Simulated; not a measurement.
# The gap of ZnCu2SnS4 (I-4): a ladder of methods and an error budget, part 2 of 3

Wanted: the gap of ZnCu2SnS4 (I-4) by functionals, hybrids and G0W0, carried to the basis limit, with what remains uncertain.

Density functionals, hybrids, G0W0, plane waves, PAW. Known limits of the many-body steps: not at the basis limit; mesh may overstate the screening; d shell near the gap, gap tends to lie low; no spin-orbit coupling; coarse k mesh.

So far. Step 3 (PBE+SOC): The gap stands −0.01 eV against PBE. Step 4 (r2SCAN): The gap stands +0.31 eV against PBE.

In doubt: one-shot GW on d or f shells is unsure (steps 7, 8, 9), so the values of those runs are not to be relied on.

### 5. HSE06

The screened hybrid is the usual rung above semilocal functionals: a quarter of exact exchange, cut off beyond a few ångström.

This step: DFT, HSE06, plane waves, PAW; PAW set soft_1.

input.yaml reads:

```yaml
crystal:
  lattice:
    - [-2.7171, 2.7171, 5.4248]
    - [2.7171, -2.7171, 5.4248]
    - [2.7171, 2.7171, -5.4248]
  atoms:
    - { symbol: Zn, position: [0.25, 0.75, 0.5] }
    - { symbol: Cu, position: [0.0, 0.0, 0.0] }
    - { symbol: Cu, position: [0.75, 0.25, 0.5] }
    - { symbol: Sn, position: [0.5, 0.5, 0.0] }
    - { symbol: S, position: [0.37161, 0.88441, 0.9996] }
    - { symbol: S, position: [0.11559, 0.11519, 0.4872] }
    - { symbol: S, position: [0.88481, 0.37201, 0.0004] }
    - { symbol: S, position: [0.62799, 0.62839, 0.5128] }
kpoints:
  mp_grid: { grid: [4, 4, 4] }
  band_path:
    path:
      - [0.0, 0.0, 0.0]
      - [0.0, 0.0, 0.5]
      - [0.25, 0.25, 0.25]
      - [0.0, 0.5, 0.0]
      - [0.5, 0.5, -0.5]
      - [0.31271679, 0.68728321, -0.31271679]
      - [-0.31271679, 0.31271679, 0.31271679]
      - [-0.12543357, 0.12543357, 0.5]
    npoints: 1
hamiltonian:
  xc: hse06
  pseudopotentials: { kind: paw, paw: { folder: soft_1 } }
scf:
  occupations: { method: fixed }
  n_extra_bands: 6
output:
  eigenvalues: true
```

On the command line:

```sh
$ dft run input.yaml --threads 3 --pin off --max-ram 92160MiB --backend cuda --events-out ev --progress --plain --runs-dir out --devices 1 --max-vram 13GiB
```

Numbers of over 12 decimals in the logs are rounded to 6 here.

Log:

```text
[...]
GPUs: using 1 of 1 available (devices: 1).
[...]
davidson cushion auto → on  (no smearing: the cushion is to keep the highest requested band from converging to the state above it; pin scf.eigensolver.cushion to override)
[...]
GPU FFT provider: cuFFT
GPU libraries: cuBLAS 13.8.2, cuFFT 12.4.0, cuSOLVER 12.3.4
Crystal: 8 atoms, lattice volume = 160.197 Å³
Basis set: ecut = 420 eV, 3083 PW (Γ)
[...]
Fermi energy:    7.169637 eV
[...]
--- Band table (eV; the first three rows and the last of 14) ---
  k-point 0: bands = [... 40 lower, 5.4212, 7.1064, 7.1064, 7.1696, 8.6486, 10.2564, 11.3628, 12.1819, ... 2 higher]
  k-point 1: bands = [... 40 lower, 5.7958, 5.9135, 6.5165, 6.9443, 9.6689, 11.3088, 11.7579, 12.0146, ... 2 higher]
  k-point 2: bands = [... 40 lower, 6.2690, 6.3767, 6.5883, 6.6858, 9.1534, 10.8158, 11.6497, 12.6103, ... 2 higher]
  k-point 13: bands = [... 40 lower, 5.9018, 5.9018, 6.1767, 6.1767, 9.7721, 10.2868, 10.2868, 10.7737, ... 2 higher]
[key lines of the parts left out:]
Free energy (F): -26210.512964 eV
```

It took 47 s on 1 × NVIDIA H100 80GB HBM3 (shared by 6 runs) with 3 threads of AMD EPYC 7R13 (Zen 3), shared host; peak memory 1.5 GiB; 90 s of CPU time.

Numbers from this step:

```
gap                  : 1.479 eV
valence top at       : Γ
conduction bottom at : Γ
least direct gap     : 1.479 eV
```

The gap stands +1.19 eV against PBE.

### 6. Dielectric tensor

The response to a uniform field gives ε∞, a yardstick for the screening that GW builds on its mesh.

This step: dielectric response by perturbation theory, PBE, plane waves, PAW; PAW set soft_1.

input.yaml reads:

```yaml
crystal:
  lattice:
    - [-2.7171, 2.7171, 5.4248]
    - [2.7171, -2.7171, 5.4248]
    - [2.7171, 2.7171, -5.4248]
  atoms:
    - { symbol: Zn, position: [0.25, 0.75, 0.5] }
    - { symbol: Cu, position: [0.0, 0.0, 0.0] }
    - { symbol: Cu, position: [0.75, 0.25, 0.5] }
    - { symbol: Sn, position: [0.5, 0.5, 0.0] }
    - { symbol: S, position: [0.37161, 0.88441, 0.9996] }
    - { symbol: S, position: [0.11559, 0.11519, 0.4872] }
    - { symbol: S, position: [0.88481, 0.37201, 0.0004] }
    - { symbol: S, position: [0.62799, 0.62839, 0.5128] }
kpoints:
  mp_grid: { grid: [6, 6, 6] }
hamiltonian:
  xc: pbe
  pseudopotentials: { kind: paw, paw: { folder: soft_1 } }
scf:
  occupations: { method: fixed }
dielectric: {}
```

Log:

```text
GPUs: using 1 of 1 available (devices: 1).
[...]
GPU FFT provider: cuFFT
GPU libraries: cuBLAS 13.8.2, cuFFT 12.4.0, cuSOLVER 12.3.4
Crystal: 8 atoms, lattice volume = 160.197 Å³
Basis set: ecut = 420 eV, 3083 PW (Γ), exchange–correlation on 90×90×90 points (8 copies of the dense FFT grid, shifted against one another)
Bands: 53, of which v1, the nominal top of the filled ones, is band 44 counted from 1 (43 counted from 0)
Symmetry: 4 space group operations
k-points: 112 of 216 (irreducible under 1 space group operation, time reversal used)
[...]
GPU buffer pool allocated for 91125 grid points (all kernels)
[...]
SCF iter   1: F=—  HF=-26205.936064 eV  |F-HF|=—  |Δ(HF+E_count)|=         —  Δρ=3.78e-2  dr2=1.94e0  ethr=3.10e-3  ⟨swp⟩=5.0  Hψ=22116  notcnv=0  defer=510
[...]
SCF iter  15: F=-26205.559870 eV  HF=-26205.559870 eV  |F-HF|=7.28e-12  |Δ(HF+E_count)|=  7.28e-10  Δρ=2.49e-7  dr2=6.47e-11  ethr=1.00e-12  ⟨swp⟩=12.5  Hψ=28781  notcnv=0
SCF 1 converged in 15 iterations: F = -26205.559870 eV  dr2 = 6.47e-11
[...]
the response reads at least the filled bands of the reference SCF and the lowest empty band at each k-point, and that SCF's band table does not vouch for those bands. The notice of the band table in this run's record says why
[...]
Free energy (F): -26205.559870 eV
[...]
Internal energy: -26205.559870 eV  (E = F + TS)
E sigma→0 (E₀):  -26205.559870 eV
Fermi energy:    8.016347 eV
[...]
--- Band table (eV; the first three rows and the last of 112) ---
  k-point 0: bands = [... 40 lower, 6.6609, 7.9351, 7.9351, 8.0163, 8.3056, 10.0450, 10.9121, 11.8045, ... 5 higher]
  k-point 1: bands = [... 40 lower, 6.8024, 7.1730, 7.7187, 7.8768, 9.1205, 10.6024, 11.3189, 11.6826, ... 5 higher]
  k-point 2: bands = [... 40 lower, 6.9072, 7.0805, 7.4209, 7.7225, 9.3170, 10.9826, 11.1646, 11.7381, ... 5 higher]
  k-point 111: bands = [... 40 lower, 6.9133, 7.0063, 7.2048, 7.2048, 9.5197, 10.0817, 10.0817, 10.4676, ... 5 higher]
--- Dielectric response (ions clamped): 3 representative field directions + reference, inside a basis on a mesh of 1200 k-points (Σ response iterations 15) ---
  ε∞ (high-frequency dielectric tensor):
       10.356529     0.000000     0.000000
        0.000000    10.356529    -0.000000
        0.000000    -0.000000    10.604268
  Born effective charges Z* (e; rows j = field, columns β = displacement):
    site 0:
         1.99634   -0.30084   -0.00000
         0.30084    1.99634    0.00000
        -0.00000    0.00000    2.28046
    site 1:
         0.87748    0.07584    0.00000
        -0.07584    0.87748    0.00000
[...]
site 2:
[...]
site 3:
[...]
site 4:
[...]
site 5:
[...]
site 6:
[...]
-0.01984   -0.71341   -1.84195
    site 7:
        -1.93788   -0.05228    0.78955
        -0.33403   -1.53040    0.13997
         0.71341   -0.01984   -1.84195
  Z* charge neutrality: 1.893e-2 e pre-enforcement
  solved inside a basis spanned on kpoints, on 10×10×12 k-points transformed towards the longest dipole: ε∞ is read to err by 4.9e-2, Z* by 2.6e-2 e (field_mesh: kpoints solves on kpoints); Z* is corrected for what the basis lacks
[key lines of the parts left out:]
SCF converged after 15 iterations
```

Run time: 5.5 min. Hardware: 1 × NVIDIA H100 80GB HBM3 (shared by 6 runs) with 3 threads; peak memory 17 GiB.

Numbers from this step:

| Item | Value |
| --- | --- |
| stated error of ε∞ | 0.049 |

One over ε∞ averages 0.10, well under the quarter of exact exchange in PBE0, which by this rule of thumb may open the gap too far, though a start with so narrow a gap overstates ε∞.

High-frequency dielectric tensor:

```
10.36  0.00  0.00
 0.00 10.36  0.00
 0.00  0.00 10.60
```

### 7. G0W0, 4×4×4 mesh, 156 empty bands, screening to 57 eV, PAW set soft_1 files

Now the one-shot GW correction: screening in the RPA, then the self-energy of the levels asked for. This step takes PAW set soft_1 files.

This step: G0W0 on PBE, plane waves, PAW; PAW set soft_1.

input.yaml, as its differences from that of step 6:

```diff
@@ -15,3 +15,3 @@
 kpoints:
-  mp_grid: { grid: [6, 6, 6] }
+  mp_grid: { grid: [4, 4, 4] }
 hamiltonian:
@@ -21,2 +21,7 @@
   occupations: { method: fixed }
-dielectric: {}
+gw:
+  n_empty_bands: 156
+  ecut_chi: 57
+  qp_bands: [v2, c2]
+  qp_kpoints: band_edges
+  screening: { model: contour_deformation }
```

Log:

```text
GPUs: using 1 of 1 available (devices: 1).
[...]
GPU FFT provider: cuFFT
GPU libraries: cuBLAS 13.8.2, cuFFT 12.4.0, cuSOLVER 12.3.4
Crystal: 8 atoms, lattice volume = 160.197 Å³
Basis set: ecut = 420 eV, 3083 PW (Γ)
Bands: 53, of which v1, the nominal top of the filled ones, is band 44 counted from 1 (43 counted from 0)
Symmetry: 4 space group operations
[...]
k-points: 14 of 64 (time reversal used)
[...]
11    46     10.8043    -7.7725    -3.8770   -11.9513  0.7066    11.1274    11.1061  root
    13    43      7.2073   -37.1599     6.6195   -30.1460  0.6118     6.7679     6.8129  root ?
    13    44      7.2073   -37.1599     6.6195   -30.1460  0.6118     6.7679     6.8129  root ?
    13    45      9.5204   -16.6078    -2.6869   -19.7136  0.6822     9.9953     9.9394  root ?
    13    46     10.0822   -11.2863    -3.0792   -14.5191  0.7083    10.2399    10.2359  root
[key lines of the parts left out:]
SCF converged after 12 iterations
Free energy (F): -26205.554522 eV
Fermi energy:    8.018867 eV
```

Elapsed: 40 s, on 1 × NVIDIA H100 80GB HBM3 (shared by 6 runs) with 3 threads; peak memory 1.4 GiB.

Numbers from this step:

* bands summed: 200
* RPA ε∞ on this mesh (eigenvalues): 28.74, 28.74, 48.54
* plane waves in the screening matrix: 155
* G0W0 gap on the mesh: 1.017 eV
* k of the valence top: 0, 0, 0
* k of the conduction bottom: 0, 0, 0
* starting gap on the mesh: 0.2870 eV
* least direct G0W0 gap on the computed points: 1.017 eV

The gap on the mesh goes from 0.29 eV to 1.02 eV, a correction of +0.73 eV. Between the two edge states, bare exchange in place of the xc potential would open the gap by 9.07 eV, and correlation takes back 8.34 eV.

### 8. G0W0, 4×4×4 mesh, 442 empty bands, screening to 114 eV, PAW set soft_1 files

Another rung: the empty bands reach about as high as the screening cutoff, so the two stay in balance.

input.yaml, as its differences from that of step 7:

```diff
@@ -22,4 +22,4 @@
 gw:
-  n_empty_bands: 156
-  ecut_chi: 57
+  n_empty_bands: 442
+  ecut_chi: 114
   qp_bands: [v2, c2]
```

Log:

```text
GPUs: using 1 of 1 available (devices: 1).
[...]
GPU FFT provider: cuFFT
GPU libraries: cuBLAS 13.8.2, cuFFT 12.4.0, cuSOLVER 12.3.4
Crystal: 8 atoms, lattice volume = 160.197 Å³
Basis set: ecut = 420 eV, 3083 PW (Γ)
Bands: 53, of which v1, the nominal top of the filled ones, is band 44 counted from 1 (43 counted from 0)
Symmetry: 4 space group operations
[...]
k-points: 14 of 64 (time reversal used)
[...]
6    43      7.0410   -38.5930     7.1458   -31.2178  0.5971     6.7998     6.8117  root ?
[...]
13    43      7.2073   -37.1599     6.7589   -30.1460  0.6073     6.9361     6.9523  root
    13    44      7.2073   -37.1599     6.7589   -30.1460  0.6073     6.9361     6.9523  root
    13    45      9.5204   -16.6078    -2.8536   -19.7136  0.6772     9.7885     9.7727  root
    13    46     10.0822   -11.2863    -3.1828   -14.5191  0.7061    10.1325    10.1322  root
[key lines of the parts left out:]
SCF converged after 12 iterations
Free energy (F): -26205.554522 eV
Fermi energy:    8.018867 eV
```

Elapsed: 2.1 min, on 1 × NVIDIA H100 80GB HBM3 (shared by 6 runs) with 3 threads; peak memory 2.1 GiB.

Numbers from this step:

* bands summed: 486
* RPA ε∞ on this mesh (eigenvalues): 28.60, 28.60, 48.20
* plane waves in the screening matrix: 445
* G0W0 gap on the mesh: 0.7203 eV
* k of the valence top: 0, 0, 0
* k of the conduction bottom: 0, 0, 0
* starting gap on the mesh: 0.2870 eV
* least direct G0W0 gap on the computed points: 0.7203 eV

Against the run with 4×4×4 mesh, 156 empty bands, screening to 57 eV, PAW set soft_1 files, the gap moves by −0.30 eV.

### 9. G0W0, 4×4×4 mesh, 952 empty bands, screening to 190 eV, PAW set soft_1 files

input.yaml, as its differences from that of step 8:

```diff
@@ -22,4 +22,4 @@
 gw:
-  n_empty_bands: 442
-  ecut_chi: 114
+  n_empty_bands: 952
+  ecut_chi: 190.0
   qp_bands: [v2, c2]
```

Log:

```text
GPUs: using 1 of 1 available (devices: 1).
[...]
GPU FFT provider: cuFFT
GPU libraries: cuBLAS 13.8.2, cuFFT 12.4.0, cuSOLVER 12.3.4
Crystal: 8 atoms, lattice volume = 160.197 Å³
Basis set: ecut = 420 eV, 3083 PW (Γ)
Bands: 53, of which v1, the nominal top of the filled ones, is band 44 counted from 1 (43 counted from 0)
Symmetry: 4 space group operations
[...]
k-points: 14 of 64 (time reversal used)
[...]
GPU buffer pool allocated for 91125 grid points (all kernels)
[...]
SCF iter   1: F=—  HF=-26205.933863 eV  |F-HF|=—  |Δ(HF+E_count)|=         —  Δρ=3.78e-2  dr2=1.95e0  ethr=3.10e-3  ⟨swp⟩=5.0  Hψ=2906  notcnv=0  defer=60
[...]
SCF iter  12: F=-26205.554522 eV  HF=-26205.554522 eV  |F-HF|=2.32e-9  |Δ(HF+E_count)|=   8.15e-8  Δρ=3.35e-6  dr2=1.50e-8  ethr=1.14e-10  ⟨swp⟩=13.3  Hψ=2985  notcnv=0
SCF 1 converged in 12 iterations: F = -26205.554522 eV  dr2 = 1.50e-8
[...]
G₀W₀ screening: q 1/14
[... further progress lines ...]
[...]
SCF converged after 12 iterations
Free energy (F): -26205.554522 eV
[...]
Internal energy: -26205.554522 eV  (E = F + TS)
E sigma→0 (E₀):  -26205.554522 eV
Fermi energy:    8.018867 eV
[...]
--- Band table (eV; the first three rows and the last of 14) ---
  k-point 0: bands = [... 40 lower, 6.6643, 7.9371, 7.9371, 8.0189, 8.3059, 10.0455, 10.9129, 11.8047, ... 5 higher]
  k-point 1: bands = [... 40 lower, 6.8603, 7.0239, 7.4883, 7.8087, 9.3502, 10.9682, 11.3096, 11.6024, ... 5 higher]
  k-point 2: bands = [... 40 lower, 7.2602, 7.3730, 7.5470, 7.6172, 8.8418, 10.3294, 11.1832, 12.1764, ... 5 higher]
  k-point 13: bands = [... 40 lower, 6.9155, 7.0096, 7.2073, 7.2073, 9.5204, 10.0822, 10.0822, 10.4677, ... 5 higher]
[...]
0    43      7.9371   -33.4629     5.0788   -28.0656  0.6394     7.5944     7.6185  root
     0    44      8.0189   -34.2738     5.2925   -28.6684  0.6372     7.6830     7.7060  root
     0    45      8.3059   -12.1031    -3.4353   -15.5702  0.7017     8.3378     8.3377  root
     0    46     10.0455   -10.7836    -3.3472   -14.1088  0.7065    10.0236    10.0235  root
     1    43      7.4883   -36.1347     6.3187   -29.5305  0.6159     7.1793     7.2028  root
     1    44      7.8087   -33.8351     5.3489   -28.1622  0.6349     7.4594     7.4847  root
     1    45      9.3502   -13.4787    -3.5500   -17.1157  0.6849     9.4383     9.4372  root
     1    46     10.9682   -10.0345    -3.8911   -13.9770  0.6999    11.0200    11.0197  root
     2    43      7.5470   -35.5772     6.1198   -29.1383  0.6226     7.2035     7.2279  root
     2    44      7.6172   -34.9520     5.9186   -28.7112  0.6258     7.2697     7.2949  root
     2    45      8.8418   -13.1502    -3.4820   -16.7262  0.6935     8.9370     8.9358  root
     2    46     10.3294    -9.2337    -4.2757   -13.6478  0.7076    10.4710    10.4678  root
     3    43      7.5206   -34.5140     5.7159   -28.4950  0.6250     7.1959     7.2175  root
     3    44      7.8140   -34.5108     5.5408   -28.6589  0.6318     7.4799     7.5027  root
     3    45      9.3373   -14.0332    -3.3371   -17.4313  0.6843     9.3988     9.3984  root
     3    46     10.9055   -10.0309    -3.8039   -13.8374  0.6979    10.9080    10.9080  root
     6    43      7.0410   -38.5930     7.1332   -31.2178  0.5951     6.7859     6.7990  root ?
     6    44      7.5467   -35.5511     6.0970   -29.1549  0.6200     7.2265     7.2475  root
     6    45      9.7709   -13.0185    -4.0268   -17.1843  0.6760     9.9129     9.9096  root
     6    46     11.1974    -8.7763    -4.2914   -13.0841  0.7056    11.2137    11.2137  root
     7    43      7.6327   -34.9656     5.7930   -28.8602  0.6268     7.2971     7.3203  root
     7    44      7.6484   -34.9663     5.8056   -28.8493  0.6265     7.3142     7.3371  root
     7    45      9.2135   -12.7091    -3.6843   -16.4913  0.6909     9.3128     9.3114  root
     7    46     10.7428    -9.8704    -4.0866   -14.0345  0.6981    10.8212    10.8203  root
     9    43      7.5972   -33.9845     5.5236   -28.1498  0.6292     7.2630     7.2860  root
[...]
10    46     10.4809    -9.6611    -3.7277   -13.3814  0.7041    10.4735    10.4735  root
    11    43      7.3167   -36.5233     6.4213   -29.8146  0.6125     7.0062     7.0293  root ?
    11    44      7.5286   -36.0398     6.2767   -29.4581  0.6183     7.2017     7.2237  root
    11    45      9.7461   -13.1422    -3.9738   -17.2579  0.6771     9.8914     9.8880  root
    11    46     10.8043    -7.7725    -4.1917   -11.9513  0.7041    10.7915    10.7914  root
    13    43      7.2073   -37.1599     6.7375   -30.1460  0.6054     6.9107     6.9309  root
    13    44      7.2073   -37.1599     6.7375   -30.1460  0.6054     6.9107     6.9309  root
    13    45      9.5204   -16.6078    -2.9795   -19.7136  0.6759     9.6494     9.6468  root
    13    46     10.0822   -11.2863    -3.2495   -14.5191  0.7055    10.0656    10.0655  root
```

Wall time 5.4 min (1 × NVIDIA H100 80GB HBM3 (shared by 6 runs) with 3 threads); peak memory 4.7 GiB.

Numbers from this step:

```yaml
bands_summed: 996
rpa_eps_infinity_on_this_mesh_eigenvalues: 28.56, 28.56, 48.15
plane_waves_in_the_screening_matrix: 977
q_points_in_the_mesh: 64
g0w0_gap_on_the_mesh: 0.6317 eV
k_of_the_valence_top: 0, 0, 0
k_of_the_conduction_bottom: 0, 0, 0
starting_gap_on_the_mesh: 0.2870 eV
z_at_the_valence_top: 0.6372
z_at_the_conduction_bottom: 0.7017
least_direct_g0w0_gap_on_the_computed_points: 0.6317 eV
```

Against the run with 4×4×4 mesh, 442 empty bands, screening to 114 eV, PAW set soft_1 files, the gap moves by −0.09 eV.

Limits: finite bands, cutoff and mesh; mesh may overstate the screening; d shell near the gap, gap tends to lie low; no spin-orbit coupling; coarse k mesh. v1 is the top filled band, c1 the lowest empty one. The levels before and after the correction (eV, zero at the valence-band top of each column):

|  | conduction bottom | valence top |
| --- | --- | --- |
| Kohn-Sham | 0.29 | 0.00 |
| G0W0 | 0.63 | 0.00 |

|  | level | occupation | energy (eV) |
| --- | --- | --- | --- |
| Kohn-Sham | Γ v2 | 2 | -0.082 |
| Kohn-Sham | Γ v1 | 2 | 0.000 |
| Kohn-Sham | Γ c1 | 0 | 0.287 |
| Kohn-Sham | Γ c2 | 0 | 2.027 |
| G0W0 | Γ v2 | 2 | -0.087 |
| G0W0 | Γ v1 | 2 | 0.000 |
| G0W0 | Γ c1 | 0 | 0.632 |
| G0W0 | Γ c2 | 0 | 2.317 |

The parts of the quasiparticle energy at the two band edges (eV; QP = start + Σx + Σc − Vxc):

| run | edge | start | Σx | Σc | Vxc | Z | QP |
| --- | --- | --- | --- | --- | --- | --- | --- |
| 200 bands | valence top | 8.02 | -34.27 | 5.28 | -28.67 | 0.64 | 7.69 |
| 200 bands | conduction bottom | 8.31 | -12.10 | -3.06 | -15.57 | 0.71 | 8.71 |
| 486 bands | valence top | 8.02 | -34.27 | 5.35 | -28.67 | 0.64 | 7.76 |
| 486 bands | conduction bottom | 8.31 | -12.10 | -3.29 | -15.57 | 0.70 | 8.48 |
| 996 bands | valence top | 8.02 | -34.27 | 5.29 | -28.67 | 0.64 | 7.71 |
| 996 bands | conduction bottom | 8.31 | -12.10 | -3.44 | -15.57 | 0.70 | 8.34 |

(Continued in part 3 of 3.)

[Paths, hosts, dates, memory and timing lines, banners, echoed tables and standing remarks are left out of the program output.]

[Logs are printed without paths, hosts, clocks, repeated set-up lines and the standing remarks that a program may print on its own settings, such as how far it seeks lower states.]

[Runs of the session that timed out or met a known fault of the program may be left out.]

[Cells called generated may have been cut or substituted from an entry of the Crystallography Open Database or the Materials Project.]

[Hosts, paths, dates, database ids (printed as entryN), source tags and the programs' standing remarks are cut or masked in the printed files.]
